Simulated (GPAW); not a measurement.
# LiBr (P6_3mc): G0W0 on several meshes in GPAW

Wanted: mesh dependence and cost of G0W0 for LiBr (P6_3mc).

Calculated with GPAW 26.7.0; LDA and many-body steps on it, plane waves.

## 1. The structure

It takes space group P6_3mc (No. 186, hexagonal). Conventional cell: a = 4.140 Å, b = 4.140 Å, c = 6.693 Å, α = 90.00°, β = 90.00°, γ = 120.00°. Li has 4 Br at 2.52 to 2.54 Å nearest. Nearest to Br lie 4 Li at 2.52 to 2.54 Å. Farther neighbours and most contacts between anions are not listed.

As a file:

```cif
data_structure
_symmetry_space_group_name_H-M 'P6_3mc'
_symmetry_Int_Tables_number 186
_cell_length_a 4.1399
_cell_length_b 4.1399
_cell_length_c 6.6933
_cell_angle_alpha 90.000
_cell_angle_beta 90.000
_cell_angle_gamma 120.000
_cell_volume 99.34
loop_
_atom_site_label
_atom_site_type_symbol
_atom_site_symmetry_multiplicity
_atom_site_Wyckoff_symbol
_atom_site_fract_x
_atom_site_fract_y
_atom_site_fract_z
_atom_site_occupancy
Li1 Li 2 b 0.66667 0.33333 0.87688 1
Br1 Br 2 b 0.66667 0.33333 0.49812 1
```

The cell and positions are those that the Materials Project relaxed with its own functionals (PBE, PBE+U or r2SCAN), kept fixed. This is not the form that LiBr usually takes at ambient conditions.

## 2. Empty states on the mesh, 3×3×2 mesh, 344 bands

This step: GPAW 26.7.0; DFT, LDA, plane waves, PAW.

The sums over transitions need many empty states on a uniform mesh; this step solves for them.

Contents of run.py:

```python
import json
import numpy as np
from gpaw.mpi import world
from gpaw import GPAW

calc = GPAW('gs.gpw').fixed_density(kpts={'size': (3, 3, 2), 'gamma': True},
    parallel={'domain': 1, 'band': 1},
    txt='nscf.txt')
calc.diagonalize_full_hamiltonian(nbands=344)
calc.write('full.gpw', mode='all')
res = {}
kpts = calc.get_ibz_k_points()
res['kpts'] = kpts
res['eigenvalues'] = [calc.get_eigenvalues(kpt=k) for k in range(len(kpts))]
res['n_electrons'] = calc.get_number_of_electrons()

if world.rank == 0:
    with open('result.json', 'w') as f:
        json.dump(res, f, default=lambda x: x.tolist())
```

Run with:

```sh
$ mpirun -n 4 gpaw python run.py
```

Numbers of over 12 decimals in the logs are rounded to 6 here.

Output:

```text
Diagonalizing LCAO Hamiltonian
Converting LCAO to pw mode
convergence criteria:
- Maximum integral of absolute [eigenst]ate change: 4e-08 eV^2 / valence electron
maximum number of iterations: 100

SCF iterations
|iter     |     time |      energy | eigst |  dens |
|iter:   1|  |             | +0.56 |       |
|iter:   2|  |             | -1.01 |       |
|iter:   3|  |             | -1.55 |       |
[...]
|iter:   9|  |             | -6.36 |       |
|iter:  10|  |             | -6.99 |       |
|iter:  11|  |             | -7.95c|       |
SCF steps: 11
  __  _  _
 | _ |_)|_||  |
 |__||  | ||/\| - 26.7.0

Input parameters:
  mode=PW(ecut=600.0),
  convergence={'density': 1e-06, 'bands': -3},
  gpts=array([24, 24, 40]),
  kpts=MonkhorstPack(size=(3, 3, 2), gamma=True),
  maxiter=100,
  nbands=16,
  occupations=Occupations(name='fermi-dirac', width=0.001, fixmagmom=False),
  parallel={'domain': 1, 'band': 1},
  xc=XC(name='LDA')
Matrix size: 3345x3345
# Writing to full.gpw (mode='all')
  [... matrices ...]

timing:  # [seconds]
  Total: 57.339  # ━━━━━━━━━━━━━━━━━━━━━━━━━━━━━━━━━━━━━━━━━━━━━━━━━━━━━━━━━━
```

It took 61 s on 4 MPI ranks of Arm Neoverse V2, shared host; peak memory 3.5 GiB; 4 min of CPU time.

This step gave:

- gap: 4.632 eV
- k of the valence top: 0, 0, 0
- k of the conduction bottom: 0, 0, 0
- least direct gap: 4.632 eV
- k points computed: 6
- lowest point of the top converged band, above the valence top: 126.0476 eV

On this mesh the gap is 4.632 eV.

## 3. 3×3×2

G0W0 replaces the xc potential by the self-energy, built once from these orbitals. Only a window of levels is corrected, while the sums run over the empty bands that the input names.

This step: G0W0 on LDA, plane waves, PAW.

Contents of run.py:

```python
import json
import numpy as np
from gpaw.mpi import world
from gpaw.response.g0w0 import G0W0

gw = G0W0('full.gpw',
    filename='gw',
    kpts=[0],
    bands=(6, 10),
    ecut=39,
    nbands=54,
    integrate_gamma='WS',
    ppa=True)
gw.calculate()
res = {mode: {k: v for k, v in r.items() if k != 'sigma_eskwn'}
       for mode, r in gw.all_results.items()}

if world.rank == 0:
    with open('result.json', 'w') as f:
        json.dump(res, f, default=lambda x: x.tolist())
```

Run with:

```sh
$ mpirun -n 4 gpaw python run.py
```

Output:

```text
Using integrator: PointIntegrator
FrequencyGridDescriptor(from 0.000+0.000j to 0.000+27.211j eV, 2 points)
Nonperiodic BCs:  [False False False]
Using integrator: PointIntegrator
FrequencyGridDescriptor(from 0.000+0.000j to 0.000+27.211j eV, 2 points)
Nonperiodic BCs:  [False False False]
  ___  _ _ _
 |   || | | |
 | | || | | |
 |__ ||_____|
 |___|

BZ k-points: Symmetries present (total): 6

  [... matrices ...]
18 k-points: 3 x 3 x 2 Monkhorst-Pack grid + [0.000000,0.000000,1/4]
6 k-points in the irreducible part of the Brillouin zone
       k-points in crystal coordinates                weights
   0:     0.00000000    0.00000000    0.00000000          1/18
   1:     0.00000000    0.00000000    0.50000000          1/18
   2:     0.33333333    0.00000000    0.00000000          6/18
   3:     0.33333333    0.00000000    0.50000000          6/18
   4:     0.33333333    0.33333333    0.00000000          2/18
   5:     0.33333333    0.33333333    0.50000000          2/18

Distributing spins, k-points and bands (1 x 1 x 4) over 4 processes
Number of blocks: 1

Quasi particle states:
k-points (IBZ indices): [0]
Band range: (6, 10)
  [... matrices ...]
Computational parameters:
Plane wave cut-off: 39 eV
Number of bands: 54
Coulomb cutoff: None
Broadening: 0.1 eV

fxc modes: GW
Kernel: RPA
Using Godby-Needs plasmon-pole approximation:
  Fitting energy: i*E0, E0 = 1.000 Hartree
Summing all q:

Calculating screened Coulomb potential
No Coulomb truncation
FrequencyGridDescriptor(from 0.000+0.000j to 0.000+27.211j eV, 2 points)
Removing empty qpoint cache files...

Calculating chi0 body with:
    Ground state adapter containing:
    Number of spins: 1
    Number of kpoints: 18
    Number of irreducible kpoints: 6
    Number of completely occupied states: 8
    Number of partially occupied states: 8
    Occupied states memory: 2.8125 M / cpu

    Linear response parametrization:
    q_c: [0.0, 0.0, 0.0]
    Number of frequency points: 2
    Planewave cutoff: 39.0
    Number of bands: 54
    Number of planewaves: 55
    Broadening (eta): 1e-06
    comm.size: 4
    kncomm.size: 4
    blockcomm.size: 1

    Memory estimate of potentially large arrays:
        chi0_wGG: 0.092316 M / cpu
Integrating chi0 body.

Symmetries of q_c:
    Direct symmetries (Uq -> q): 6
    Indirect symmetries (TUq -> q): 6
In total 12 allowed symmetries.

  [... matrices ...]
6 groups of equivalent kpoints. 66.666667% reduction.

Integral kind: response function
Integrating chi0 head and wings.

Symmetries of q_c:
    Direct symmetries (Uq -> q): 6
    Indirect symmetries (TUq -> q): 6
In total 12 allowed symmetries.

  [... matrices ...]
6 groups of equivalent kpoints. 66.666667% reduction.

Integral kind: response function wings

Calculating chi0 body with:
    Ground state adapter containing:
    Number of spins: 1
    Number of kpoints: 18
    Number of irreducible kpoints: 6
    Number of completely occupied states: 8
    Number of partially occupied states: 8
    Occupied states memory: 2.8125 M / cpu

    Linear response parametrization:
[... the further q-points ...]

Results:
f:      Occupation numbers
eps:     KS-eigenvalues [eV]
vxc:     KS vxc [eV]
exx:     Exact exchange [eV]
sigma:   Self-energies [eV]
dsigma:  Self-energy derivatives
Z:       Renormalization factors
qp:      QP-energies [eV]

k-point 0 (0): (0.000, 0.000, 0.000)                GW
band       f     eps     vxc     exx   sigma  dsigma       Z      qp
                                                                   GW
   6   1.000  -1.019 -16.290 -19.859   2.334  -0.208   0.828  -2.041
   7   1.000  -0.978 -16.320 -19.825   2.307  -0.208   0.828  -1.970
   8   0.000   3.654  -9.031  -4.773  -2.823  -0.166   0.858   4.885
   9   0.000   5.687  -9.070  -4.486  -2.886  -0.172   0.854   7.135
```

Run time: 6.3 s. Hardware: 4 MPI ranks; peak memory 1.1 GiB; 25 s of CPU time.

Numbers from this step:

| Item | Value |
| --- | --- |
| G0W0 gap on the points computed | 6.855 eV |
| least direct G0W0 gap on the computed points | 6.855 eV |
| Z at the valence top | 0.8280 |
| Z at the conduction bottom | 0.8580 |
| starting gap on the mesh | 4.632 eV |
| k of the valence top | 0, 0, 0 |
| k of the conduction bottom | 0, 0, 0 |

The gap on the mesh goes from 4.63 eV to 6.86 eV, a correction of +2.22 eV.

## 4. Empty states on the mesh, 3×3×4 mesh, 64 bands

This step: DFT, LDA, plane waves, PAW.

Contents of run.py:

```python
import json
import numpy as np
from gpaw.mpi import world
from gpaw import GPAW

calc = GPAW('gs.gpw').fixed_density(kpts={'size': (3, 3, 4), 'gamma': True},
    nbands=74,
    convergence={'bands': 64},
    txt='nscf.txt')
calc.write('full.gpw', mode='all')
res = {}
kpts = calc.get_ibz_k_points()
res['kpts'] = kpts
res['eigenvalues'] = [calc.get_eigenvalues(kpt=k) for k in range(len(kpts))]
res['n_electrons'] = calc.get_number_of_electrons()

if world.rank == 0:
    with open('result.json', 'w') as f:
        json.dump(res, f, default=lambda x: x.tolist())
```

Run with:

```sh
$ mpirun -n 4 gpaw python run.py
```

Output:

```text
Diagonalizing LCAO Hamiltonian
Converting LCAO to pw mode
convergence criteria:
- Maximum integral of absolute [eigenst]ate change: 4e-08 eV^2 / valence electron
maximum number of iterations: 100

SCF iterations
|iter     |     time |      energy | eigst |  dens |
|iter:   1|  |             | +4.09 |       |
|iter:   2|  |             | +2.73 |       |
|iter:   3|  |             | +1.50 |       |
[...]
|iter:  13|  |             | -6.90 |       |
|iter:  14|  |             | -7.22 |       |
|iter:  15|  |             | -7.56c|       |
SCF steps: 15
  __  _  _
 | _ |_)|_||  |
 |__||  | ||/\| - 26.7.0

Input parameters:
  mode=PW(ecut=600.0),
  convergence={'bands': 64},
  gpts=array([24, 24, 40]),
  kpts=MonkhorstPack(size=(3, 3, 4), gamma=True),
  maxiter=100,
  nbands=74,
  occupations=Occupations(name='fermi-dirac', width=0.001, fixmagmom=False),
  parallel={},
  xc=XC(name='LDA')
# Writing to full.gpw (mode='all')
  [... matrices ...]

timing:  # [seconds]
  Total: 0.057  # ━━━━━━━━━━━━━━━━━━━━━━━━━━━━━━━━━━━━━━━━━━━━━━━━━━━━━━━━━━━
```

Wall time 15 s (4 MPI ranks); peak memory 0.73 GiB; 60 s of CPU time.

Numbers from this step:

```
gap                                                           : 4.632 eV
k of the valence top                                          : 0, 0, 0
k of the conduction bottom                                    : 0, 0, 0
least direct gap                                              : 4.632 eV
k points computed                                             : 10
lowest point of the top converged band, above the valence top : 37.61 eV
```

On this mesh the gap is 4.632 eV.

## 5. 3×3×4

This step: G0W0 on LDA, plane waves, PAW.

Contents of run.py:

```python
import json
import numpy as np
from gpaw.mpi import world
from gpaw.response.g0w0 import G0W0

gw = G0W0('full.gpw',
    filename='gw',
    kpts=[0],
    bands=(6, 10),
    ecut=39,
    nbands=54,
    integrate_gamma='WS',
    ppa=True)
gw.calculate()
res = {mode: {k: v for k, v in r.items() if k != 'sigma_eskwn'}
       for mode, r in gw.all_results.items()}

if world.rank == 0:
    with open('result.json', 'w') as f:
        json.dump(res, f, default=lambda x: x.tolist())
```

Run with:

```sh
$ mpirun -n 4 gpaw python run.py
```

Output:

```text
Using integrator: PointIntegrator
FrequencyGridDescriptor(from 0.000+0.000j to 0.000+27.211j eV, 2 points)
Nonperiodic BCs:  [False False False]
Using integrator: PointIntegrator
FrequencyGridDescriptor(from 0.000+0.000j to 0.000+27.211j eV, 2 points)
Nonperiodic BCs:  [False False False]
  ___  _ _ _
 |   || | | |
 | | || | | |
 |__ ||_____|
 |___|

BZ k-points: Symmetries present (total): 6

  [... matrices ...]
36 k-points: 3 x 3 x 4 Monkhorst-Pack grid + [0.000000,0.000000,1/8]
10 k-points in the irreducible part of the Brillouin zone
       k-points in crystal coordinates                weights
   0:     0.00000000    0.00000000    0.00000000          1/36
   1:     0.00000000    0.00000000    0.25000000          2/36
   2:     0.00000000    0.00000000    0.50000000          1/36
[...]
8:     0.33333333    0.33333333    0.25000000          4/36
   9:     0.33333333    0.33333333    0.50000000          2/36

Distributing spins, k-points and bands (1 x 1 x 4) over 4 processes
Number of blocks: 1

Quasi particle states:
k-points (IBZ indices): [0]
Band range: (6, 10)
  [... matrices ...]
Computational parameters:
Plane wave cut-off: 39 eV
Number of bands: 54
Coulomb cutoff: None
Broadening: 0.1 eV

fxc modes: GW
Kernel: RPA
Using Godby-Needs plasmon-pole approximation:
  Fitting energy: i*E0, E0 = 1.000 Hartree
Summing all q:

Calculating screened Coulomb potential
No Coulomb truncation
FrequencyGridDescriptor(from 0.000+0.000j to 0.000+27.211j eV, 2 points)
Removing empty qpoint cache files...

Calculating chi0 body with:
    Ground state adapter containing:
    Number of spins: 1
    Number of kpoints: 36
    Number of irreducible kpoints: 10
    Number of completely occupied states: 8
    Number of partially occupied states: 8
    Occupied states memory: 2.8125 M / cpu

    Linear response parametrization:
    q_c: [0.0, 0.0, 0.0]
    Number of frequency points: 2
    Planewave cutoff: 39.0
    Number of bands: 54
    Number of planewaves: 55
    Broadening (eta): 1e-06
    comm.size: 4
    kncomm.size: 4
    blockcomm.size: 1

    Memory estimate of potentially large arrays:
        chi0_wGG: 0.092316 M / cpu
Integrating chi0 body.

Symmetries of q_c:
    Direct symmetries (Uq -> q): 6
    Indirect symmetries (TUq -> q): 6
In total 12 allowed symmetries.

  [... matrices ...]
10 groups of equivalent kpoints. 72.222222% reduction.

Integral kind: response function
Integrating chi0 head and wings.

Symmetries of q_c:
    Direct symmetries (Uq -> q): 6
    Indirect symmetries (TUq -> q): 6
In total 12 allowed symmetries.

  [... matrices ...]
10 groups of equivalent kpoints. 72.222222% reduction.

Integral kind: response function wings

Calculating chi0 body with:
    Ground state adapter containing:
    Number of spins: 1
    Number of kpoints: 36
    Number of irreducible kpoints: 10
    Number of completely occupied states: 8
    Number of partially occupied states: 8
    Occupied states memory: 2.8125 M / cpu

[... the further q-points ...]

Results:
f:      Occupation numbers
eps:     KS-eigenvalues [eV]
vxc:     KS vxc [eV]
exx:     Exact exchange [eV]
sigma:   Self-energies [eV]
dsigma:  Self-energy derivatives
Z:       Renormalization factors
qp:      QP-energies [eV]

k-point 0 (0): (0.000, 0.000, 0.000)                GW
band       f     eps     vxc     exx   sigma  dsigma       Z      qp
                                                                   GW
   6   1.000  -1.019 -16.290 -19.859   2.337  -0.208   0.828  -2.039
   7   1.000  -0.978 -16.320 -19.806   2.292  -0.208   0.828  -1.966
   8   0.000   3.654  -9.031  -4.789  -2.807  -0.165   0.858   4.886
   9   0.000   5.687  -9.070  -4.486  -2.883  -0.171   0.854   7.138
```

Run time: 13 s. Hardware: 4 MPI ranks; peak memory 0.99 GiB; 50 s of CPU time.

This step gave:

- G0W0 gap on the points computed: 6.852 eV
- least direct G0W0 gap on the computed points: 6.852 eV
- Z at the valence top: 0.8281
- Z at the conduction bottom: 0.8583
- starting gap on the mesh: 4.632 eV
- k of the valence top: 0, 0, 0
- k of the conduction bottom: 0, 0, 0

Against G0W0 in GPAW (3×3×2 mesh, 54 bands, screening to 39 eV, Godby-Needs plasmon pole), the gap moves by −0.003 eV.

## 6. The runs together

Times are wall times on 4 MPI ranks of Arm Neoverse V2, shared host, good to a factor of about two.

```
  run   mesh  bands  screening cutoff (eV)  DFT gap (eV)  gap on the mesh (eV)  direct (eV)   time
3×3×2  3×3×2     54                     39         4.632                 6.855        6.855  6.3 s
3×3×4  3×3×4     54                     39         4.632                 6.852        6.852   13 s
```

## 7. What came out

* 3×3×2: 6.855 eV
* 3×3×4: 6.852 eV
* known limits: not at the basis limit; no spin-orbit coupling; coarse k mesh

**Reading.** 3×3×4: −0.003 eV against 3×3×2. Bands and cutoff are finite, so the gap is not at the basis limit. The miss can reach some tenths of an eV and take either sign; the mesh is an error of its own. These stock PAW sets were not made for GW; the filled d or f shell of Br lies in the frozen core, which bears on start and correction. In the G0W0 runs levels were corrected at 1 k point alone, so a gap called «on the mesh» is the least over those, and an edge elsewhere would be missed. The 3×3×2 mesh is coarse for this cell, which bears on the long-range parts of exchange and screening. Mesh or cutoff lie under what a gap needs, so these runs test behaviour and cost; their gaps are not to be quoted. The many-body steps are scalar-relativistic: spin-orbit coupling is not in them.

[Paths, hosts, dates, memory and timing lines, banners, echoed tables and standing remarks are left out of the program output.]

[Logs are printed without paths, hosts, clocks, repeated set-up lines and the standing remarks that a program may print on its own settings, such as how far it seeks lower states.]

[Runs of the session that timed out or met a known fault of the program may be left out.]

[Hosts, paths, dates, database ids (printed as entryN), source tags and the programs' standing remarks are cut or masked in the printed files.]
